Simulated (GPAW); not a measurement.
# A resonance of the Ti K edge of TiB2 (P6/mmm) against bond length

The cell was scaled uniformly, with the atoms at fixed fractional places, and the Ti K spectrum of atom 1 (12 B at 2.38 Å (12-fold, site symmetry 6/mmm) at V × 1) was computed each time (GPAW, PBE, excited-electron core hole (neutral cell), 18-atom cell with 5.2 Å between holes, 7×7×5 k points, dipole transitions, Gaussian full width 0.94 eV up to 4 eV, rising linearly to 3.5 eV at 25 eV). One of the maxima over 12 eV that can be followed through the series is drawn at random; its energy counts from each run's own zero, the lowest empty level, and is refined by a parabola through three grid points.

| volume | nearest distance R (Å) | maximum (eV) |
| --- | --- | --- |
| V × 0.94 | 2.331 | 27.24 |
| V × 0.97 | 2.356 | ? |
| V × 1 | 2.380 | 26.28 |
| V × 1.03 | 2.404 | 25.66 |
| V × 1.06 | 2.427 | 24.99 |

A scattering resonance should follow E = a + b/R². Fit this to the given rows and predict the maximum at V × 0.97.

With x = 1/R²: 0.18404, 0.17654, 0.17303 and 0.16977 Å⁻², mean 0.17585; the mean of E is 26.042 eV. Σ(x − x̄)(E − Ē) = 0.01745 and Σ(x − x̄)² = 0.0001125, so b = 155.1 eV Å² and a = 26.042 − 155.1 × 0.17585 = -1.24 eV. The line passes the given rows within 0.13 eV. At R = 2.356 Å, x = 0.18016 and E = 26.71 eV. The run gives 26.81 eV: the interpolation misses by -0.10 eV, against a total move of 2.25 eV over the series. The offset a shouldn't be read as the rule's energy origin: the zero itself moves with volume. Over so small a range of R any smooth trend fits this form. Quadrupole 1s→3d transitions, which feed the pre-edge, are not in the dipole spectrum. The holes are only 5.2 Å apart, so the shape is probably not converged with cell size; no larger cell was run here.

Wall times in the study that this comes from, which may hold more runs than are used here (GPAW, PBE, TiB2, cutoff 430 eV), all on 4 MPI ranks of Arm Neoverse V1, shared host:

| run | atoms | k-mesh | spectrum's k-mesh | empty bands | core hole | wall time |
| --- | --- | --- | --- | --- | --- | --- |
| SCF | 3 | 9×9×8 | – | – | – | 8.4 s |
| core-level spectrum | 18 | 5×5×4 | 7×7×5 | 125 | XCH | 4.2 min |
| core-level spectrum | 18 | 5×5×4 | 7×7×5 | 119 | XCH | 3.1 min |
| core-level spectrum | 18 | 5×5×4 | 7×7×5 | 122 | XCH | 5.2 min |
| core-level spectrum | 18 | 5×5×4 | 7×7×5 | 127 | XCH | 6.8 min |
| core-level spectrum | 18 | 5×5×4 | 7×7×5 | 130 | XCH | 4.3 min |

[Hosts, paths, dates, database ids (printed as entryN), source tags and the programs' standing remarks are cut or masked in the printed files.]

[Lists of maxima count a maximum above −3 eV only where it reaches 4 % of the highest in the window and stands out from its surroundings by 2 % of it (1.5 % where it reaches 55 %); shoulders and weaker maxima are passed over, and of the rest the first, up to two pre-edge ones and the few strongest are named.]
